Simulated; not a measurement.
# An electron started on one V atom in VClO (Pmmn), part 2 of 3

Aim: find out whether an added electron stays on one V atom in VClO (Pmmn) by distorting the lattice there, how its energy compares with the band edge, and how the answer depends on the level of theory. The model is a cell of 48 host atoms.

Plane-wave PAW DFT, PBEsol+U; relaxation of all atoms of a supercell at fixed charge in a uniform background; PAW set soft_1.

So far. Step 2 (Relaxation with the electron, PBEsol+U (4 eV)): Largest changes of the moments: 0.62 μB on V14, 0.02 μB on V4 and 0.02 μB on V16. The sizes of all changes add to about 0.8 μB, shared by 1.9 atoms in effect, 84 % of it within 3.2 Å of the largest: the carrier is localised at or next to the trial site.

## Step 3: The states that it is compared with

Its energy has a meaning only beside the cell without the carrier and the carrier left in the undistorted cell, under the same functional.

Times on 4 threads of Arm Neoverse V1, shared host:

| charge | start | kind | largest change of a moment (μB) | time |
| --- | --- | --- | --- | --- |
| 0 | ideal sites | relaxation | - | 38 s |
| −1 | ideal sites | single point | 0.29 | 38 s |

Distances from V14, which holds the largest moment, without and with the electron:

| atom | without (Å) | with (Å) | change (Å) |
| --- | --- | --- | --- |
| O24 | 1.98 | 2.08 | 0.10 |
| O47 | 1.98 | 2.08 | 0.10 |
| O22 | 2.09 | 2.17 | 0.08 |
| O45 | 2.09 | 2.17 | 0.08 |
| Cl43 | 2.38 | 2.44 | 0.06 |
| Cl20 | 2.38 | 2.44 | 0.06 |

Among the unlike neighbours of V14, the distance changes most, or as much as any, to O24, from 1.98 to 2.08 Å.

## Step 4: States in the gap, PBEsol+U (4 eV)

A single point on the relaxed atoms asks for the levels and how far each is spread.

Input file qm1_M1_trap.U4/input.yaml:

```yaml
crystal:
  lattice:
    - [6.65694836, 7.56533007, 0.0]
    - [-6.65694836, 7.56533007, 0.0]
    - [0.0, 0.0, 8.3486129]
  atoms:
    - { symbol: V, position: [0.124509, 0.374568, 0.110369], spin: 2.0 }
    - { symbol: V, position: [0.375064, 0.12512, 0.108885], spin: 2.0 }
    - { symbol: V, position: [0.125561, 0.124707, 0.889785], spin: -2.0 }
    - { symbol: V, position: [0.374446, 0.376671, 0.892035], spin: -2.0 }
    - { symbol: Cl, position: [0.000122, 0.250126, 0.685122] }
    - { symbol: Cl, position: [0.251371, 0.000652, 0.686163] }
    - { symbol: Cl, position: [-0.00179, 0.002055, 0.312555] }
    - { symbol: Cl, position: [0.248888, 0.248161, 0.314216] }
    - { symbol: O, position: [0.000575, -0.00033, 0.957025] }
    - { symbol: O, position: [0.250219, 0.248118, 0.958316] }
    - { symbol: O, position: [-0.000776, 0.249352, 0.038195] }
    - { symbol: O, position: [0.250222, 0.000458, 0.041119] }
    - { symbol: V, position: [0.12572, 0.87452, 0.109508], spin: 2.0 }
    - { symbol: V, position: [0.37509, 0.625167, 0.11451], spin: 3.0 }
    - { symbol: V, position: [0.126628, 0.624474, 0.891979], spin: -2.0 }
    - { symbol: V, position: [0.375779, 0.8736, 0.891948], spin: -2.0 }
    - { symbol: Cl, position: [-0.000385, 0.748926, 0.68614] }
    - { symbol: Cl, position: [0.250571, 0.500691, 0.684974] }
    - { symbol: Cl, position: [-0.00191, 0.499018, 0.314193] }
    - { symbol: Cl, position: [0.243433, 0.757148, 0.318189] }
    - { symbol: O, position: [-0.001851, 0.500307, 0.958242] }
    - { symbol: O, position: [0.246939, 0.753346, 0.954783] }
    - { symbol: O, position: [-0.000163, 0.74998, 0.041179] }
    - { symbol: O, position: [0.244472, 0.494499, 0.036967] }
    - { symbol: V, position: [0.624502, 0.375766, 0.109432], spin: 2.0 }
    - { symbol: V, position: [0.875115, 0.125142, 0.107588], spin: 2.0 }
    - { symbol: V, position: [0.624676, 0.125502, 0.889825], spin: -2.0 }
    - { symbol: V, position: [0.874719, 0.3756, 0.889799], spin: -2.0 }
    - { symbol: Cl, position: [0.498491, 0.249259, 0.686265] }
    - { symbol: Cl, position: [0.750233, 0.000181, 0.685137] }
    - { symbol: Cl, position: [0.501289, 0.00211, 0.3142] }
    - { symbol: Cl, position: [0.752053, 0.248251, 0.312472] }
    - { symbol: O, position: [0.499992, 0.002092, 0.958344] }
    - { symbol: O, position: [0.749645, 0.250602, 0.956971] }
    - { symbol: O, position: [0.499954, 0.249806, 0.04123] }
    - { symbol: O, position: [0.750933, 0.000979, 0.038181] }
    - { symbol: V, position: [0.62572, 0.875698, 0.110381], spin: 2.0 }
    - { symbol: V, position: [0.87513, 0.625167, 0.108865], spin: 2.0 }
    - { symbol: V, position: [0.623614, 0.625903, 0.891958], spin: -2.0 }
    - { symbol: V, position: [0.875585, 0.87469, 0.889766], spin: -2.0 }
    - { symbol: Cl, position: [0.499849, 0.749839, 0.684883] }
    - { symbol: Cl, position: [0.750679, 0.501376, 0.686197] }
    - { symbol: Cl, position: [0.506928, 0.493349, 0.318107] }
    - { symbol: Cl, position: [0.752188, 0.751433, 0.314242] }
    - { symbol: O, position: [0.503337, 0.496923, 0.954605] }
    - { symbol: O, position: [0.752163, 0.75001, 0.958251] }
    - { symbol: O, position: [0.505793, 0.755779, 0.036855] }
    - { symbol: O, position: [0.750446, 0.500334, 0.041192] }
  host:
    repeats: [2, 2, 1]
    atoms:
      - { symbol: V, position: [0.25, 0.75, 0.109837], spin: 2.0 }
      - { symbol: V, position: [0.75, 0.25, 0.109837], spin: 2.0 }
      # ... 10 more atoms of the perfect host
total_charge: -1
basis:
  ecutwfc: 420
  xc_grid: 2
hamiltonian:
  xc: pbesol
  hubbard:
    sites: [{ species: V, l: d, u_eff: 4.0 }]
    projectors: ortho-atomic
  pseudopotentials: { kind: paw, paw: { folder: soft_1 }, xc_functional: pbe }
kpoints:
  mp_grid: { grid: [1, 1, 1] }
magnetization:
  spin_polarized: true
  initial_magnetization: 1
  spin_locking: { lock_magnetization: hard }
scf:
  occupations: { method: fixed }
  max_iter: 60
output:
  forces: true
  charged_corrections:
    epsilon: [4.61, 3.97, 3.24]
    static_epsilon: [9.13, 9.05, 3.93]
    defect_position: [0.375, 0.625, 0.109837]
  eigenvalues: true
  eigenstates: { localisation: true }
  populations: true
  efg: {}
  write_density: true
  write_potential: true
  volumetric_format: npy
checkpoint:
  read: "../qm1_M1_trap.U4relax.run"
  write: "../qm1_M1_trap.U4.run"
  compress: false
  write_wavefunctions: true
  write_every: 100000
```

Launch:

```bash
$ dft run input.yaml --threads 4 --pin off --max-ram 9420MiB --backend cpu --events-out ev --progress --plain --runs-dir out
```

Numbers of over 12 decimals in the logs are rounded to 6 here.

Log:

```text
[...]
Crystal: 48 atoms, lattice volume = 840.906 Å³
Basis set: ecut = 420 eV, 16437 PW (Γ), exchange–correlation on 144×144×120 points (8 copies of the dense FFT grid, shifted against one another)
Bands: 257, of which v1, the nominal top of the filled ones, is band 209 counted from 1 (208 counted from 0)
Symmetry: 1 space group operations
[...]
k-points: 1
[...]
Stability of the state it starts from, as read at its close in the collinear treatment: not read negative (Ritz values of 1 − χ₀K, real part plus size of imaginary part, from 0.074 to 0.12, by its mixing steps under no symmetry); [...]
Starting moments: Σ|m| = 33 μB on 16 of 48 sites; this step starts from the density that it was given
[...]
iter 1 solved again at ethr=1.10e-9 eV; its pass at ethr=1.53e-11 eV (dr2=4.60e-6 eV) is discarded
[...]
SCF iter   3: F=-72111.846893 eV  HF=-72111.846893 eV  |F-HF|=4.44e-8  |Δ(HF+E_count)|=   7.19e-7  Δρ=1.29e-6 (↑1.27e-6 ↓1.29e-6)  dr2=7.59e-8  dr2_m=2.20e-9  M=1.000 μB ∫|m|=34.378 μB  ethr=2.40e-11  ⟨swp⟩=8.0  Hψ=3776  notcnv=0
SCF 1 converged in 3 iterations: F = -72111.846893 eV  dr2 = 7.59e-8
[...]
SCF converged after 3 iterations
[...]
Magnetization: 1.0000 μB (209.0000 up, 208.0000 down)
Absolute magnetization: 34.4518 μB (∫|ρ↑−ρ↓|, with the PAW one-centre terms)
[...]
Per-site moments (μB) at R_I (Å): [(1.515947, 0.790162), (1.523065, 0.812849), (-1.518302, 0.809331), [... 45 left out ...]
[...]
atom  22  O  V_zz =    +2.662087   η = 0.9834   by run symmetry: allowed
[...]
atom  24  O  V_zz =    -1.051158   η = 0.6724   by run symmetry: allowed
[...]
atom  43  Cl V_zz =    -5.574864   η = 0.9613   by run symmetry: allowed
[...]
atom  45  O  V_zz =    +2.658984   η = 0.9811   by run symmetry: allowed
[...]
atom  47  O  V_zz =    -1.050602   η = 0.6708   by run symmetry: allowed
[...]
F Makov-Payne    = n/a  (the rows are of the electrons' constant alone; dft place-levels tells what screens the charge)
[...]
--- Band table (eV) ---
[...]
Occupation matrices written to <dir>
--- Löwdin populations: 48 sites ---
  site symbol       q [e]    m [muB]
     0      V     11.6917     2.0496
     1      V     11.6738     2.0006
  [... 1 atom left out ...]
     3      V     11.6697    -1.9940
  [... 9 atoms left out ...]
    13      V     11.9611     2.8781
    14      V     11.6698    -1.9939
    15      V     11.6697    -1.9940
  [... 3 atoms left out ...]
    19     Cl      7.4123    -0.0233
  [... 1 atom left out ...]
    21      O      6.8580     0.0094
  [... 1 atom left out ...]
    23      O      6.8392    -0.0186
  [... 18 atoms left out ...]
    42     Cl      7.4124    -0.0233
  [... 1 atom left out ...]
    44      O      6.8581     0.0095
  [... 1 atom left out ...]
    46      O      6.8391    -0.0187
  [... 1 atom left out ...]
  spilling = 0.004866 (of n_electrons = 417.000000)
[key lines of the parts left out:]
Free energy (F): -72111.846893 eV
Fermi energy:    6.245726 (↑ 6.245726, ↓ 5.294650) eV
```

Elapsed: 19 s, on 4 threads of Arm Neoverse V1, shared host; peak memory 1.4 GiB; 71 s of CPU time.

In the SCF lines HF is the Harris–Foulkes energy and dr2 the Hartree energy of the density residual, in eV; the loop may stop once dr2 is under the threshold and the program's other checks hold. Hψ counts applications of the Hamiltonian.

From eigenstates.tsv, first k-point; energies on the run's zero. The participation number counts the atoms that a state is spread over, of 48; bands count from 0.

| spin | band | energy (eV) | occupation | participation | largest share on | share |
| --- | --- | --- | --- | --- | --- | --- |
| down | 202 | 4.813 | 1.00 | 21.9 | V39 | 0.08 |
| down | 203 | 4.826 | 1.00 | 22.1 | V28 | 0.07 |
| down | 204 | 4.895 | 1.00 | 22.1 | V27 | 0.07 |
| down | 205 | 4.960 | 1.00 | 19.9 | Cl18 | 0.08 |
| down | 206 | 5.101 | 1.00 | 16.6 | V4 | 0.10 |
| down | 207 | 5.295 | 1.00 | 16.4 | V4 | 0.10 |
| down | 208 | 7.311 | 0.00 | 9.5 | V40 | 0.15 |
| down | 209 | 7.502 | 0.00 | 10.7 | V4 | 0.11 |
| down | 210 | 7.510 | 0.00 | 10.7 | V28 | 0.11 |
| down | 211 | 7.523 | 0.00 | 8.9 | V27 | 0.16 |
| down | 212 | 7.565 | 0.00 | 9.1 | V15 | 0.15 |
| up | 203 | 4.933 | 1.00 | 11.9 | V25 | 0.17 |
| up | 204 | 5.048 | 1.00 | 14.0 | V37 | 0.15 |
| up | 205 | 5.176 | 1.00 | 13.1 | V2 | 0.14 |
| up | 206 | 5.829 | 1.00 | 1.8 | V14 | 0.73 |
| up | 207 | 5.987 | 1.00 | 2.2 | V14 | 0.66 |
| up | 208 | 6.246 | 1.00 | 2.0 | V14 | 0.70 |
| up | 209 | 7.373 | 0.00 | 8.3 | V26 | 0.25 |
| up | 210 | 7.515 | 0.00 | 3.6 | V38 | 0.37 |
| up | 211 | 7.567 | 0.00 | 3.7 | V25 | 0.36 |
| up | 212 | 7.671 | 0.00 | 6.2 | V26 | 0.34 |
| up | 213 | 7.696 | 0.00 | 3.5 | V1 | 0.37 |

Under PBEsol+U (4 eV) at the zone centre alone, the highest filled state is spin up, spread over 2 of 48 atoms, and the lowest empty one, 1.06 eV above it, is spin down, spread over 10 of 48 atoms.

Valence electrons by atom (Löwdin), nearest atoms first, with the excess over far atoms of the same element, which can also hold differences between inequivalent host sites (the log counts sites from 0):

| atom | distance from the centre (Å) | electrons | excess |
| --- | --- | --- | --- |
| V14 | 0.04 | 11.961 | 0.286 |
| O24 | 2.07 | 6.839 | -0.015 |
| O47 | 2.07 | 6.839 | -0.015 |
| O22 | 2.14 | 6.858 | 0.004 |
| O45 | 2.14 | 6.858 | 0.004 |
| Cl43 | 2.47 | 7.412 | 0.026 |
| Cl20 | 2.47 | 7.412 | 0.026 |
| V4 | 3.09 | 11.670 | -0.005 |

Spin density in the ab plane at fractional z = 0.110, through the centre, with atoms of V within 0.45 Å of it.

Values in e/Å³, 13 rows by 16 columns, each cell a mean:
```
0.1 0.4 0.3 0.0 0.0 0.0 0.0 0.0 0.1 0.4 0.3 0.0 0.0 0.0 0.0 0.0
0.2 1.1 1.5 0.4 0.0 0.0 0.0 0.0 0.2 1.1 1.5 0.4 0.0 0.0 0.0 0.0
0.0 0.1 0.5 0.1 0.0 0.0 0.0 0.0 0.0 0.1 0.5 0.1 0.0 0.0 0.0 0.0
0.0 0.0 0.0 0.0 0.0 0.2 0.2 0.0 0.0 0.0 0.0 0.0 0.0 0.2 0.2 0.0
0.0 0.0 0.0 0.0 0.2 1.3 1.6 0.3 0.0 0.0 0.0 0.0 0.2 1.1 1.2 0.3
0.0 0.0 0.0 0.0 0.0 0.3 0.9 0.2 0.0 0.0 0.0 0.0 0.0 0.3 0.9 0.2
0.0 0.1 0.1 0.0 0.0 0.0 0.1 0.0 0.0 0.1 0.1 0.0 0.0 0.0 0.1 0.0
0.2 1.0 0.9 0.1 0.0 0.0 0.0 0.0 0.2 1.0 0.9 0.1 0.0 0.0 0.0 0.0
0.1 0.6 1.2 0.3 0.0 0.0 0.0 0.0 0.1 0.5 1.2 0.3 0.0 0.0 0.0 0.0
0.0 0.0 0.1 0.0 0.0 0.1 0.0 0.0 0.0 0.0 0.1 0.0 0.0 0.1 0.0 0.0
0.0 0.0 0.0 0.0 0.1 0.7 0.6 0.0 0.0 0.0 0.0 0.0 0.1 0.7 0.6 0.0
0.0 0.0 0.0 0.0 0.1 0.8 1.5 0.4 0.0 0.0 0.0 0.0 0.1 0.9 1.5 0.4
0.0 0.0 0.0 0.0 0.0 0.1 0.3 0.1 0.0 0.0 0.0 0.0 0.0 0.1 0.3 0.1
```
Columns run along a (10.1 Å), rows up along b (10.1 Å). Atoms in or near the plane, at fractional coordinates: V at (0.12, 0.37), V at (0.38, 0.13), V at (0.13, 0.87), V at (0.38, 0.63), V at (0.62, 0.38), V at (0.88, 0.13), V at (0.63, 0.88), V at (0.88, 0.63).

Valence density in the ab plane at fractional z = 0.110, through the centre, with atoms of V within 0.45 Å of it. It is the smooth field of the valence electrons, not physical close to the nuclei.

Ten steps, logarithmic in the rise over the least value, from '_' (0 e/Å³) to '@' (14 e/Å³), each cell a mean:
```
....::------==++==::..____......::------==++==::..____..
..--**####==----::..________..--**%%##==--::::..________
..++%%@@@@**--..____________..==%%@@@@**--..____________
::--##@@@@**::..________....::--##@@%%**--..________....
==--==++**==::..________::--==--==++++==::..______..::--
++==::::::..............--==++==--::................--++
++==::..____......::--::::======::..____......::------==
--::..________..--**##**--::::::..________..--**##**==--
..____________..++%%@@@@**--..____________..==%%@@@@**--
..__________....--##@@%%**--..________....::--##@@%%**::
..______..::----::--++++--....______..::--==--==++++--::
..........--++++--::..................--++++==::::......
....--------==++--::______......--------==++==::..____..
..--**####==----::..________..--**%%##==----::..________
..++%%@@@@**--..____________..++%%@@@@**--..____________
::==##@@@@**::..________....::--##@@%%**--..__________..
==----++++--....______..::--==----++++--....______..::--
++==::::................--++++==::::................--++
++==::..____......--------==++==::..____......--------==
--::..________..--**%%##==----::..________..--**####==--
..____________..++%%@@@@**--..____________..==%%@@@@**--
..________....::==##@@%%**--..________....::--##@@%%**::
..______..::--==--==++++--::..______..::--==--==++++--::
..........--++++==::::................--++++==::::......
```
Columns run along a (10.1 Å), rows up along b (10.1 Å). Atoms in or near the plane, at fractional coordinates: V at (0.12, 0.37), V at (0.38, 0.13), V at (0.13, 0.87), V at (0.38, 0.63), V at (0.62, 0.38), V at (0.88, 0.13), V at (0.63, 0.88), V at (0.88, 0.63).

Electrostatic potential energy in the ab plane at fractional z = 0.110, through the centre, with atoms of V within 0.45 Å of it. With pseudopotentials it is smooth inside the atoms' cores, unlike the true potential.

Ten even steps from '0' (-35 eV) to '9' (10 eV), each cell a mean:
```
9876687689999998656876899999
8510048999999985100489999999
8300016999999984000169999999
8500016999999985000169999999
7752258999999877522589999998
4788889999999757888899999985
5899999987678878999999866687
9999999851014899999998510148
9999999840101799999998300016
9999999951002799999998500016
9999999885335899999987752258
9999986689888999999854788889
9866686689999998656876899999
8510148999999985101489999999
8300017999999983000169999999
8500017999999985000169999999
8852258999999888522589999998
5788889999998547888899999986
6899999986568668999999866687
9999999851014899999998510148
9999999840001699999998300016
9999999850001699999998500016
9999998875225899999988852258
9999995478888999999965788889
```
Columns run along a (10.1 Å; values clipped at the 3rd and 97th percentile), rows up along b (10.1 Å). Atoms in or near the plane, at fractional coordinates: V at (0.12, 0.37), V at (0.38, 0.13), V at (0.13, 0.87), V at (0.38, 0.63), V at (0.62, 0.38), V at (0.88, 0.13), V at (0.63, 0.88), V at (0.88, 0.63).

(Part 2 of 3 ends here.)

[Logs are printed without paths, hosts, clocks, repeated set-up lines and the standing remarks that a program may print on its own settings, such as how far it seeks lower states.]

[Hosts, paths, dates, database ids (printed as entryN), source tags and the programs' standing remarks are cut or masked in the printed files.]

[For some hosts the program warned that the k-mesh of the response run may be too coarse for force constants and the static dielectric constant; such warnings are not shown here.]
